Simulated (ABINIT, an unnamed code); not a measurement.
# Excitons of GaP (F-43m): kernels and approximations, part 2 of 3

Aim: the absorption spectrum of GaP (F-43m) with electron-hole interaction, and what each part of the kernel does.

ABINIT 10.8.3.22 (patched build) and the unnamed code; PBE and many-body steps on it, plane waves. Known limits of the many-body steps: not at the basis limit; exchange with frozen shells missing; no spin-orbit coupling; coarse k mesh; bindings not settled in the k mesh.

So far. Step 5 (Excitons): The lowest state lies at 1.991 eV, 0.155 eV under the direct gap. Step 6 (Triplet (no exchange term)): The lowest triplet lies at 1.958 eV; without spin-orbit coupling triplets are dark, so no spectrum is read.

### Step 7. Beyond Tamm-Dancoff

Level of this step: Bethe-Salpeter equation on PBE with a scissors shift, plane waves, norm-conserving pseudopotentials (ABINIT).

File run.abi:

```
acell 3*1.0 Angstrom
rprim 
  0.000000000000 2.725250000000 2.725250000000
  2.725250000000 0.000000000000 2.725250000000
  2.725250000000 2.725250000000 0.000000000000
ntypat 2
znucl 31 15
natom 2
typat 1 2
xred 
  0.000000000000 0.000000000000 0.000000000000
  0.250000000000 0.250000000000 0.250000000000
pp_dirpath "pseudos"
pseudos "Ga.upf, P.upf"
ecut 36
ngkpt 4 4 4
nshiftk 1
shiftk 0 0 0
kptopt 1
chksymbreak 0
istwfk *1
occopt 1
irdwfk 1
optdriver 99
bs_calctype 1
mbpt_sciss 0.328 eV
bs_loband 7
nband 13
bs_exchange_term 1
bs_coulomb_term 11
bs_coupling 1
bs_algorithm 1
bs_freq_mesh 0 6 0.05 eV
zcut 0.15 eV
ecuteps 3.6
ecutwfn 18
inclvkb 2
irdscr 1
indata_prefix "in"
outdata_prefix "out"
tmpdata_prefix "tmp"
```

Run with:

```console
$ abinit run.abi > log
```

Numbers of over 12 decimals in the logs are rounded to 6 here.

The log of the run:

```text
.Version 10.8.3.22 of ABINIT. v10.8.2 released Aug 2026.

 Symmetries : space group F-4 3 m (#216); Bravais cF (face-center cubic)
[... echo of the input left out ...]
== DATASET  1 ==================================================================
-   mpi_nproc: 1, omp_nthreads: -1 (-1 if OMP is not activated)

--- !DatasetInfo
iteration_state: {dtset: 1, }
dimensions: {natom: 2, nkpt: 8, mband: 13, nsppol: 1, nspinor: 1, nspden: 1, mpw: 1008, }
cutoff_energies: {ecut:  18.0, pawecutdg:  -1.0, }
electrons: {nelect:   1.80000000E+01, charge:   0.00000000E+00, occopt:   1.00000000E+00, tsmear:   1.00000000E-02, }

 Exciton: Calculation of dielectric properties by solving the Bethe-Salpeter equation
 in frequency domain and reciprocal space on a transitions basis set.
 Based on a program developed by L. Reining, V. Olevano, F. Sottile,
 S. Albrecht, and G. Onida. Incorporated in ABINIT by M. Giantomassi.

.Using double precision arithmetic ; gwpc =  8

[... cell and pseudopotentials left out ...]
--------------------------------------------------------------------------------

 ==== K-mesh for the wavefunctions ====
 Number of points in the irreducible wedge :     8
[... list of points left out ...]
 Together with 24 symmetry operations and time-reversal symmetry
 yields    64 points in the full Brillouin Zone.

 ==== Q-mesh for the screening function ====
 Number of points in the irreducible wedge :     8
[... list of points left out ...]
 Together with 24 symmetry operations and time-reversal symmetry
 yields    64 points in the full Brillouin Zone.

 vcoul_init : cutoff-mode = AUXILIARY_FUNCTION
 q-points for optical limit:   1
     1)      0.000010    0.000020    0.000030
 setmesh: FFT mesh size selected  =    24x   24x   24
[...]
q = (  0.946444  0.000000  0.000000) [r.l.u.]
 q = (  0.000000  0.946444  0.000000) [r.l.u.]
 q = (  0.000000  0.000000  0.946444) [r.l.u.]
 q = (  0.000000  0.819644  0.819644) [r.l.u.]
 q = (  0.819644  0.000000  0.819644) [r.l.u.]
 q = (  0.819644  0.819644  0.000000) [r.l.u.]
 Number of electrons calculated from density =   17.8520; Expected =   18.0000
 average of density, n =  0.065349
 r_s =    1.5401
 omega_plasma =   24.6590 [eV]

. Writing resonant excitonic Hamiltonian on file out_BSR; file size=   0.00 [Gb].
. Writing coupling excitonic Hamiltonian on file out_BSC; file size=   0.00 [Gb].
. Direct diagonalization of the full excitonic Hamiltonian, Matrix size= 1536
. Using LAPACK sequential version to solve FHv = ev with H positive definite.
 First excitonic eigenvalue:    1.99 [eV].
 Last  excitonic eigenvalue:   17.53 [eV].

 GW  direct gap       2.14  0.00 [eV]
 EXC direct gap       1.99  0.00 [eV]
 EXC binding energy   0.16  0.00 [eV]

 Excitonic eigenvalues up to the GW energy gap [eV]
769 (  1.99  0.00)
770 (  1.99  0.00)
771 (  1.99  0.00)

 Macroscopic dielectric function:
 omega [eV] <KS_RPA_nlf>  <GW_RPA_nlf>  <BSE>
   0.0000  19.3007   0.0000  17.5988   0.0000  19.0990  -0.0000
   0.0500  19.3059   0.0316  17.6024   0.0219  19.1044   0.0326
   0.1000  19.3215   0.0634  17.6133   0.0440  19.1205   0.0655
[...]
0.4000  19.6415   0.2678  17.8347   0.1828  19.4508   0.2755
   0.4500  19.7353   0.3061  17.8989   0.2079  19.5474   0.3145

 Writing KS-RPA macroscopic dielectric function without local fields to file: out_RPA_NLF_MDF
 Writing GW-RPA macroscopic dielectric function without local fields to file: out_GW_NLF_MDF
 Writing EXC Macroscopic dielectric function to file: out_EXC_MDF

== END DATASET(S) ==============================================================
================================================================================

 -outvars: echo values of variables after computation  --------
           etotal      0.0000000000E+00
            nband          13
             nkpt           8
          spgroup         216
 [... the other variables as echoed above ...]

 Calculation completed.
```

This step gave:

```yaml
direct_gap_of_the_transition_levels: 2.145 eV
transitions_in_the_window: 768
lowest_state: 1.99 eV
binding_of_the_lowest_state_below_the_direct_gap: 0.1554 eV
coulomb_term_of_one_mesh_cell: 0.1658 eV
```

The binding is 0.94 times the screened Coulomb term of one mesh cell (0.17 eV), so it is not shown settled.

The lowest state lies at 1.990 eV, 0.155 eV under the direct gap.

Mean over the three Cartesian directions of q; broadening 0.15 eV; transition window only. Limits: finite bands, cutoff and mesh; exchange with frozen shells missing; no spin-orbit coupling; coarse k mesh; exciton not shown settled in the k mesh. The ε₂ by photon energy; read off at these points:

```csv
photon energy (eV),BSE,no electron-hole interaction,"Kohn-Sham, no shift"
0.00,0,0,0
0.15,0.0990,0.0662,0.0955
0.30,0.202,0.135,0.196
0.50,0.357,0.234,0.346
0.65,0.494,0.319,0.482
0.80,0.661,0.418,0.652
0.95,0.876,0.538,0.878
1.15,1.29,0.752,1.35
1.30,1.79,0.982,1.98
1.45,2.64,1.32,3.25
1.60,4.31,1.89,6.45
1.75,8.43,2.97,15.2
1.95,25.5,7.33,11.4
2.00,27.3,9.81,9.08
2.10,19.3,16.6,6.78
2.25,10.6,13.1,6.66
2.40,10.0,7.21,9.48
2.55,15.0,6.50,18.2
2.75,44.6,10.3,58.8
2.90,73.1,20.6,48.1
3.05,35.7,51.4,19.6
3.20,15.7,55.7,10.5
3.40,8.17,17.6,7.55
3.55,6.87,9.89,8.59
3.70,7.79,7.67,14.2
3.85,12.7,8.18,26.9
4.00,24.8,12.6,21.4
4.05,25.9,15.8,19.8
4.20,19.0,27.6,26.6
4.35,26.2,20.4,52.9
4.50,44.1,23.8,61.8
4.65,38.4,47.6,29.4
4.80,19.8,64.0,13.7
5.00,7.90,25.8,8.32
5.15,5.57,12.6,9.11
5.30,5.55,8.60,16.3
5.45,8.79,8.64,20.6
5.60,12.7,14.2,11.6
5.65,11.2,18.0,10.7
5.80,6.96,19.0,11.7
5.95,7.29,11.1,7.69
```

### Step 8. RPA with local fields (no direct term)

run.abi, as its differences from that of step 7:

```diff
@@ -29,6 +29,6 @@
 bs_exchange_term 1
-bs_coulomb_term 11
-bs_coupling 1
-bs_algorithm 1
-bs_freq_mesh 0 6 0.05 eV
+bs_coulomb_term 0
+bs_coupling 0
+bs_algorithm 2
+bs_freq_mesh 0 8 0.05 eV
 zcut 0.15 eV
@@ -38,2 +38,4 @@
 irdscr 1
+bs_haydock_niter 300
+bs_haydock_tol -0.02 0
 indata_prefix "in"
```

Run with:

```console
$ abinit run.abi > log
```

The log of the run:

```text
.Version 10.8.3.22 of ABINIT. v10.8.2 released Aug 2026.

 Symmetries : space group F-4 3 m (#216); Bravais cF (face-center cubic)
[... echo of the input left out ...]
== DATASET  1 ==================================================================
-   mpi_nproc: 1, omp_nthreads: -1 (-1 if OMP is not activated)

--- !DatasetInfo
iteration_state: {dtset: 1, }
dimensions: {natom: 2, nkpt: 8, mband: 13, nsppol: 1, nspinor: 1, nspden: 1, mpw: 1008, }
cutoff_energies: {ecut:  18.0, pawecutdg:  -1.0, }
[...]
0.0500  19.3059   0.0316  17.6024   0.0219  16.7935   0.0201
   0.1000  19.3215   0.0634  17.6133   0.0440  16.8034   0.0403
[...]
0.4000  19.6415   0.2678  17.8347   0.1828  17.0061   0.1673
   0.4500  19.7353   0.3061  17.8989   0.2079  17.0649   0.1902

== END DATASET(S) ==============================================================
================================================================================

 -outvars: echo values of variables after computation  --------
           etotal      0.0000000000E+00
            nband          13
             nkpt           8
          spgroup         216
 [... the other variables as echoed above ...]

 Calculation completed.
```

Numbers from this step:

* direct gap of the transition levels: 2.145 eV
* transitions in the window: 768

The ε₂ has structure finer than the step of the table below, so its rows give means over 0.2 eV, whole bins alone (the curve runs from 0 to 7.95 eV). Peaks (eV: height): BSE 2.15: 16.9, 3.20: 66.4, 4.90: 60.8, 5.80: 19.5; no electron-hole interaction 2.15: 18.1, 3.15: 65.4, 4.20: 27.6, 4.80: 64.0, 5.75: 21.9; Kohn-Sham, no shift 1.80: 17.8, 2.80: 66.1, 4.45: 64.0, 5.40: 22.2.

Mean over the three Cartesian directions of q; broadening 0.15 eV; transition window only. Limits: finite bands, cutoff and mesh; exchange with frozen shells missing; no spin-orbit coupling; coarse k mesh. ε₂ against photon energy; means over each step:

| photon energy (eV) | BSE | no electron-hole interaction | Kohn-Sham, no shift |
| --- | --- | --- | --- |
| 0.2 | 0.0814 | 0.0889 | 0.129 |
| 0.4 | 0.168 | 0.183 | 0.269 |
| 0.6 | 0.265 | 0.290 | 0.436 |
| 0.8 | 0.383 | 0.420 | 0.657 |
| 1.0 | 0.535 | 0.588 | 0.983 |
| 1.2 | 0.749 | 0.826 | 1.55 |
| 1.4 | 1.09 | 1.21 | 2.81 |
| 1.6 | 1.71 | 1.93 | 6.94 |
| 1.8 | 3.25 | 3.76 | 15.9 |
| 2.0 | 8.71 | 10.4 | 9.69 |
| 2.2 | 14.9 | 15.3 | 6.61 |
| 2.4 | 7.58 | 7.63 | 9.93 |
| 2.6 | 6.24 | 7.14 | 26.3 |
| 2.8 | 10.4 | 13.3 | 58.2 |
| 3.0 | 28.9 | 39.8 | 28.2 |
| 3.2 | 58.4 | 52.6 | 11.0 |
| 3.4 | 25.7 | 18.9 | 7.76 |
| 3.6 | 10.1 | 9.08 | 10.2 |
| 3.8 | 6.87 | 7.95 | 22.2 |
| 4.0 | 8.62 | 13.4 | 22.3 |
| 4.2 | 15.9 | 25.1 | 28.5 |
| 4.4 | 14.8 | 21.0 | 57.4 |
| 4.6 | 22.9 | 38.7 | 40.8 |
| 4.8 | 48.8 | 59.1 | 14.6 |
| 5.0 | 42.0 | 27.8 | 8.62 |
| 5.2 | 14.7 | 11.2 | 11.2 |
| 5.4 | 8.33 | 8.54 | 19.9 |
| 5.6 | 10.4 | 14.8 | 12.4 |
| 5.8 | 17.9 | 18.3 | 11.0 |
| 6.0 | 12.8 | 11.1 | 6.39 |
| 6.2 | 14.2 | 10.1 | 2.99 |
| 6.4 | 9.47 | 4.71 | 2.01 |
| 6.6 | 4.18 | 2.48 | 1.81 |
| 6.8 | 2.57 | 1.92 | 1.98 |
| 7.0 | 2.15 | 1.78 | 2.88 |
| 7.2 | 2.37 | 2.31 | 2.01 |
| 7.4 | 3.20 | 2.80 | 1.39 |
| 7.6 | 2.04 | 1.67 | 1.08 |
| 7.8 | 1.41 | 1.26 | 1.23 |

### Step 9. Dielectric constant by perturbation theory

This step: unnamed code; DFT, PBE, linear response to an electric field, plane waves, PAW.

The response to a uniform field gives ε∞, a yardstick for the screening that GW builds on its mesh.

File input.yaml:

```yaml
crystal:
  lattice:
    - [0.0, 2.72525, 2.72525]
    - [2.72525, 0.0, 2.72525]
    - [2.72525, 2.72525, 0.0]
  atoms:
    - { symbol: Ga, position: [0.0, 0.0, 0.0] }
    - { symbol: P, position: [0.25, 0.25, 0.25] }
kpoints:
  mp_grid: { grid: [8, 8, 8] }
hamiltonian:
  xc: pbe
scf:
  occupations: { method: fixed }
dielectric: {}
```

Run with:

```console
$ dft run input.yaml --threads 1 --pin off --max-ram 1382MiB --backend cpu --events-out ev --progress --plain --runs-dir out
```

The log of the run:

```text
Engine: dft, aarch64-unknown-linux-gnu
Pseudopotentials: kind: paw
Pseudopotential: Ga, paw, valence charge 13, recommended cutoff 420 eV (normal), Ga.paw
Pseudopotential: P, paw, valence charge 5, recommended cutoff 420 eV (normal), P.paw
Functional definition: PBE
  parameter kappa = 0.804
  parameter beta = 0.066725
  exchange = pbe_x(kappa = kappa, mu = beta*pi^2/3)
  correlation = pbe_c(beta = beta)
[...]
site 0:
         2.14767    0.00000   -0.00000
         0.00000    2.14767    0.00000
        -0.00000    0.00000    2.14767
    site 1:
        -2.14767   -0.00000    0.00000
        -0.00000   -2.14767   -0.00000
         0.00000   -0.00000   -2.14767
  Z* charge neutrality: 1.414e-4 e pre-enforcement
  solved inside a basis spanned on kpoints, on 10×10×10 k-points transformed towards the longest dipole: ε∞ is read to err by 2.8e-2, Z* by 1.4e-2 e (field_mesh: kpoints solves on kpoints); Z* is corrected for what the basis lacks
[key lines of the parts left out:]
SCF converged after 8 iterations
Free energy (F): -4539.547891 eV
Fermi energy:    7.085932 eV
```

Wall time 36 s (1 thread); peak memory 0.51 GiB.

The field response gives a mean ε∞ of 10.37, which the model screening below takes as its input.

### Step 10. Model screening

This step: ABINIT 10.8.3.22 (patched build); Bethe-Salpeter equation on PBE with a scissors shift, plane waves, norm-conserving pseudopotentials.

run.abi, as its differences from that of step 8:

```diff
@@ -29,3 +29,3 @@
 bs_exchange_term 1
-bs_coulomb_term 0
+bs_coulomb_term 21
 bs_coupling 0
@@ -37,3 +37,4 @@
 inclvkb 2
-irdscr 1
+mdf_epsinf 10.37
+irdden 1
 bs_haydock_niter 300
```

Run with:

```console
$ abinit run.abi > log
```

The log of the run:

```text
.Version 10.8.3.22 of ABINIT. v10.8.2 released Aug 2026.

 Symmetries : space group F-4 3 m (#216); Bravais cF (face-center cubic)
[... echo of the input left out ...]
== DATASET  1 ==================================================================
-   mpi_nproc: 1, omp_nthreads: -1 (-1 if OMP is not activated)

--- !DatasetInfo
iteration_state: {dtset: 1, }
dimensions: {natom: 2, nkpt: 8, mband: 13, nsppol: 1, nspinor: 1, nspden: 1, mpw: 1008, }
cutoff_energies: {ecut:  18.0, pawecutdg:  -1.0, }
[...]
0.0500  19.3059   0.0316  17.6024   0.0219  20.0219   0.0356
   0.1000  19.3215   0.0634  17.6133   0.0440  20.0394   0.0713
[...]
0.4000  19.6415   0.2678  17.8347   0.1828  20.3995   0.3014
   0.4500  19.7353   0.3061  17.8989   0.2079  20.5050   0.3445

== END DATASET(S) ==============================================================
================================================================================

 -outvars: echo values of variables after computation  --------
           etotal      0.0000000000E+00
            nband          13
             nkpt           8
          spgroup         216
 [... the other variables as echoed above ...]

 Calculation completed.
```

Numbers from this step:

- direct gap of the transition levels: 2.145 eV
- transitions in the window: 768
- Coulomb term of one mesh cell: 0.2870 eV

The ε₂ has structure finer than the step of the table below, so its rows give means over 0.25 eV, whole bins alone (the curve runs from 0 to 7.95 eV). Peaks (eV: height): BSE 1.900: 23.9, 2.800: 76.2, 4.450: 50.1; no electron-hole interaction 2.150: 18.1, 3.150: 65.4, 4.200: 27.6, 4.800: 64.0, 5.750: 21.9; Kohn-Sham, no shift 1.800: 17.8, 2.800: 66.1, 4.450: 64.0, 5.400: 22.2.

Mean over the three Cartesian directions of q; broadening 0.15 eV; transition window only. Limits: finite bands, cutoff and mesh; exchange with frozen shells missing; no spin-orbit coupling; coarse k mesh; exciton not shown settled in the k mesh. Table of ε₂ by photon energy; means over each step:

```csv
photon energy (eV),BSE,no electron-hole interaction,"Kohn-Sham, no shift"
0.25,0.183,0.112,0.163
0.50,0.394,0.235,0.349
0.75,0.673,0.386,0.597
1.00,1.11,0.590,0.990
1.25,1.96,0.908,1.79
1.50,4.42,1.52,4.36
1.75,15.2,3.18,13.9
2.00,16.6,10.5,10.0
2.25,9.35,13.1,7.05
2.50,19.3,6.81,15.9
2.75,60.6,11.2,51.8
3.00,32.8,40.1,29.4
3.25,10.3,43.0,9.79
3.50,7.41,12.6,8.38
3.75,13.7,7.91,18.7
4.00,22.1,13.8,22.6
4.25,29.8,24.2,35.9
4.50,45.5,26.8,54.7
4.75,18.6,56.7,19.2
5.00,7.17,28.9,8.84
5.25,7.73,10.0,13.8
5.50,13.1,10.6,16.8
5.75,8.92,18.8,11.0
6.00,8.16,11.4,6.53
6.25,3.47,8.65,2.66
6.50,1.91,3.35,1.89
6.75,1.67,2.00,1.88
7.00,2.19,1.80,2.79
7.25,2.04,2.57,1.80
7.50,1.30,2.22,1.21
7.75,0.934,1.35,1.15
```

### Step 11. Empty states on the mesh, 6×6×6 mesh, 23 bands

This step: DFT, PBE, plane waves, norm-conserving pseudopotentials.

File run.abi:

```
acell 3*1.0 Angstrom
rprim 
  0.000000000000 2.725250000000 2.725250000000
  2.725250000000 0.000000000000 2.725250000000
  2.725250000000 2.725250000000 0.000000000000
ntypat 2
znucl 31 15
natom 2
typat 1 2
xred 
  0.000000000000 0.000000000000 0.000000000000
  0.250000000000 0.250000000000 0.250000000000
pp_dirpath "pseudos"
pseudos "Ga.upf, P.upf"
ecut 36
ngkpt 6 6 6
nshiftk 1
shiftk 0.11 0.21 0.31
kptopt 3
chksymbreak 0
iscf -2
irdden 1
istwfk *1
nband 23
nbdbuf 4
tolwfr 1e-09
nstep 60
prtvol 0
indata_prefix "in"
outdata_prefix "out"
tmpdata_prefix "tmp"
```

Run with:

```console
$ abinit run.abi > log
```

The log of the run:

```text
.Version 10.8.3.22 of ABINIT. v10.8.2 released Aug 2026.

 Symmetries : space group F-4 3 m (#216); Bravais cF (face-center cubic)
[... echo of the input left out ...]
== DATASET  1 ==================================================================
-   mpi_nproc: 1, omp_nthreads: -1 (-1 if OMP is not activated)

--- !DatasetInfo
iteration_state: {dtset: 1, }
dimensions: {natom: 2, nkpt: 216, mband: 23, nsppol: 1, nspinor: 1, nspden: 1, mpw: 2835, }
cutoff_energies: {ecut:  36.0, pawecutdg:  -1.0, }
[...]
-0.37548   -0.37538   -0.37537   -0.37185   -0.37182   -0.29808    0.14978    0.15729
   0.15902    0.23508    0.30164    0.30547    0.30688    0.48881    0.50971    0.51687
   0.61668    0.61973    0.62678    0.75052    1.03567    1.03868    1.04722
 prteigrs : prtvol=0 or 1, do not print more k-points.

== END DATASET(S) ==============================================================
================================================================================

 -outvars: echo values of variables after computation  --------
            nband          23
             nkpt         216
          spgroup         216
 [... the other variables as echoed above ...]

 Calculation completed.
```

This step gave:

| Item | Value |
| --- | --- |
| gap | 1.674 eV |
| k of the valence top | 0.0183, 0.035, 0.0517 |
| k of the conduction bottom | 0.0183, -0.465, -0.4483 |
| least direct gap | 2.070 eV |
| k points computed | 216 |
| lowest point of the top converged band, above the valence top | 12.73 eV |

On this mesh the gap is 1.674 eV.

### Step 12. Denser, shifted k mesh (6×6×6)

This step: Bethe-Salpeter equation on PBE with a scissors shift, plane waves, norm-conserving pseudopotentials.

run.abi, as its differences from that of step 11:

```diff
@@ -20,10 +20,23 @@
 chksymbreak 0
-iscf -2
+istwfk *1
+occopt 1
+irdwfk 1
+optdriver 99
+bs_calctype 1
+mbpt_sciss 0.328 eV
+bs_loband 7
+nband 13
+bs_exchange_term 1
+bs_coulomb_term 21
+bs_coupling 0
+bs_algorithm 2
+bs_freq_mesh 0 8 0.05 eV
+zcut 0.15 eV
+ecuteps 3
+ecutwfn 18
+inclvkb 2
+mdf_epsinf 10.37
 irdden 1
-istwfk *1
-nband 23
-nbdbuf 4
-tolwfr 1e-09
-nstep 60
-prtvol 0
+bs_haydock_niter 300
+bs_haydock_tol -0.02 0
 indata_prefix "in"
```

Run with:

```console
$ abinit run.abi > log
```

The log of the run:

```text
.Version 10.8.3.22 of ABINIT. v10.8.2 released Aug 2026.

 Symmetries : space group F-4 3 m (#216); Bravais cF (face-center cubic)
[... echo of the input left out ...]
== DATASET  1 ==================================================================
-   mpi_nproc: 1, omp_nthreads: -1 (-1 if OMP is not activated)

--- !DatasetInfo
iteration_state: {dtset: 1, }
dimensions: {natom: 2, nkpt: 216, mband: 13, nsppol: 1, nspinor: 1, nspden: 1, mpw: 1012, }
cutoff_energies: {ecut:  18.0, pawecutdg:  -1.0, }
[...]
0.0500  11.6231   0.0111  10.8206   0.0084  11.9364   0.0121
   0.1000  11.6286   0.0222  10.8247   0.0168  11.9424   0.0243
[...]
0.4000  11.7403   0.0915  10.9091   0.0688  12.0645   0.1001
   0.4500  11.7725   0.1038  10.9334   0.0779  12.0997   0.1135

== END DATASET(S) ==============================================================
================================================================================

 -outvars: echo values of variables after computation  --------
           etotal      0.0000000000E+00
            nband          13
             nkpt         216
          spgroup         216
 [... the other variables as echoed above ...]

 Calculation completed.
```

Numbers from this step:

```yaml
direct_gap_of_the_transition_levels: 2.398 eV
transitions_in_the_window: 2592
coulomb_term_of_one_mesh_cell: 0.1914 eV
```

Mean over the three Cartesian directions of q; broadening 0.15 eV; transition window only. Limits: finite bands, cutoff and mesh; exchange with frozen shells missing; no spin-orbit coupling; exciton not shown settled in the k mesh. ε₂ against photon energy; read off at these points:

| photon energy (eV) | BSE | no electron-hole interaction | Kohn-Sham, no shift |
| --- | --- | --- | --- |
| 0.000 | 0 | 0 | 0 |
| 0.250 | 0.0602 | 0.0416 | 0.0551 |
| 0.500 | 0.125 | 0.0857 | 0.114 |
| 0.750 | 0.200 | 0.135 | 0.183 |
| 1.000 | 0.295 | 0.194 | 0.270 |
| 1.250 | 0.424 | 0.269 | 0.391 |
| 1.500 | 0.624 | 0.373 | 0.588 |
| 1.750 | 1.00 | 0.535 | 1.02 |
| 2.000 | 2.08 | 0.853 | 2.65 |
| 2.250 | 5.09 | 1.88 | 3.06 |
| 2.500 | 4.93 | 3.30 | 4.02 |
| 2.750 | 10.9 | 3.38 | 12.1 |
| 2.950 | 24.7 | 6.54 | 18.6 |
| 3.000 | 25.6 | 8.35 | 17.7 |
| 3.250 | 16.0 | 18.7 | 10.2 |
| 3.500 | 9.32 | 12.2 | 8.43 |
| 3.750 | 13.0 | 7.80 | 12.8 |
| 4.000 | 21.7 | 11.0 | 20.1 |
| 4.250 | 28.3 | 17.8 | 27.6 |
| 4.450 | 30.6 | 23.3 | 35.9 |
| 4.500 | 29.8 | 24.8 | 35.1 |
| 4.750 | 16.1 | 35.3 | 17.8 |
| 4.800 | 13.9 | 35.9 | 15.3 |
| 5.000 | 8.07 | 22.7 | 10.1 |
| 5.250 | 6.59 | 11.2 | 9.31 |
| 5.500 | 6.51 | 9.26 | 8.75 |
| 5.750 | 7.32 | 8.65 | 11.5 |
| 6.000 | 8.87 | 10.8 | 11.0 |
| 6.250 | 7.07 | 11.8 | 8.12 |
| 6.500 | 5.78 | 8.83 | 6.94 |
| 6.750 | 4.93 | 7.17 | 5.54 |
| 7.000 | 4.37 | 5.97 | 5.40 |
| 7.250 | 4.53 | 5.41 | 5.28 |
| 7.500 | 4.06 | 5.38 | 4.58 |
| 7.750 | 3.83 | 4.67 | 3.96 |

(Continued in part 3 of 3.)

[Paths, hosts, dates, memory and timing lines, banners, echoed tables and standing remarks are left out of the program output.]

[Logs are printed without paths, hosts, clocks, repeated set-up lines and the standing remarks that a program may print on its own settings, such as how far it seeks lower states.]

[Runs of the session that timed out or met a known fault of the program may be left out.]

[Hosts, paths, dates, database ids (printed as entryN), source tags and the programs' standing remarks are cut or masked in the printed files.]

[G0W0 gaps are taken among the corrected bands and points alone; a level outside them can change the order at an edge.]

[Where the unnamed code stands beside ABINIT at settings called matched, ABINIT's density can come from a denser mesh and the files from another edition; pairs whose starting gaps differed by over 0.03 eV were left out, so agreement reads better than it is.]
